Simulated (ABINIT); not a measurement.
Planning a run of ABINIT 10.8.3 on CaF2 (Fluorite). The input:

```
acell 3*1.0 Angstrom
rprim 
  -0.000000000000 2.731000000000 2.731000000000
  2.731000000000 0.000000000000 2.731000000000
  2.731000000000 2.731000000000 -0.000000000000
ntypat 2
znucl 20 9
natom 3
typat 1 2 2
xred 
  0.000000000000 0.000000000000 0.000000000000
  0.250000000000 0.250000000000 0.250000000000
  0.750000000000 0.750000000000 0.750000000000
pp_dirpath "pseudos"
pseudos "Ca.upf, F.upf"
ecut 36
ngkpt 6 6 6
nshiftk 1
shiftk 0 0 0
kptopt 1
chksymbreak 0
istwfk *1
occopt 1
irdwfk 1
optdriver 3
nband 54
ecuteps 7
inclvkb 2
awtr 1
symchi 1
gwcomp 1
gwencomp 2
indata_prefix "in"
outdata_prefix "out"
tmpdata_prefix "tmp"
```

```sh
OMP_NUM_THREADS=1 mpirun -n 8 abinit run.abi > log
```

Question: How long will it take on 8 MPI ranks of Intel Xeon Platinum 8259CL at 2.50GHz (Skylake/Cascade Lake), shared host, and how much memory?

It took 2.9 min; on shared hardware allow 86 s to 5.7 min. Peak host memory was 2.1 GiB.

[Paths, hosts, dates, memory and timing lines, banners, echoed tables and standing remarks are left out of the program output.]

[Logs are printed without paths, hosts, clocks, repeated set-up lines and the standing remarks that a program may print on its own settings, such as how far it seeks lower states.]

[Runs of the session that timed out or met a known fault of the program may be left out.]

[Hosts, paths, dates, database ids (printed as entryN), source tags and the programs' standing remarks are cut or masked in the printed files.]

[G0W0 gaps are taken among the corrected bands and points alone; a level outside them can change the order at an edge.]

[Where the unnamed code stands beside ABINIT at settings called matched, ABINIT's density can come from a denser mesh and the files from another edition; pairs whose starting gaps differed by over 0.03 eV were left out, so agreement reads better than it is.]
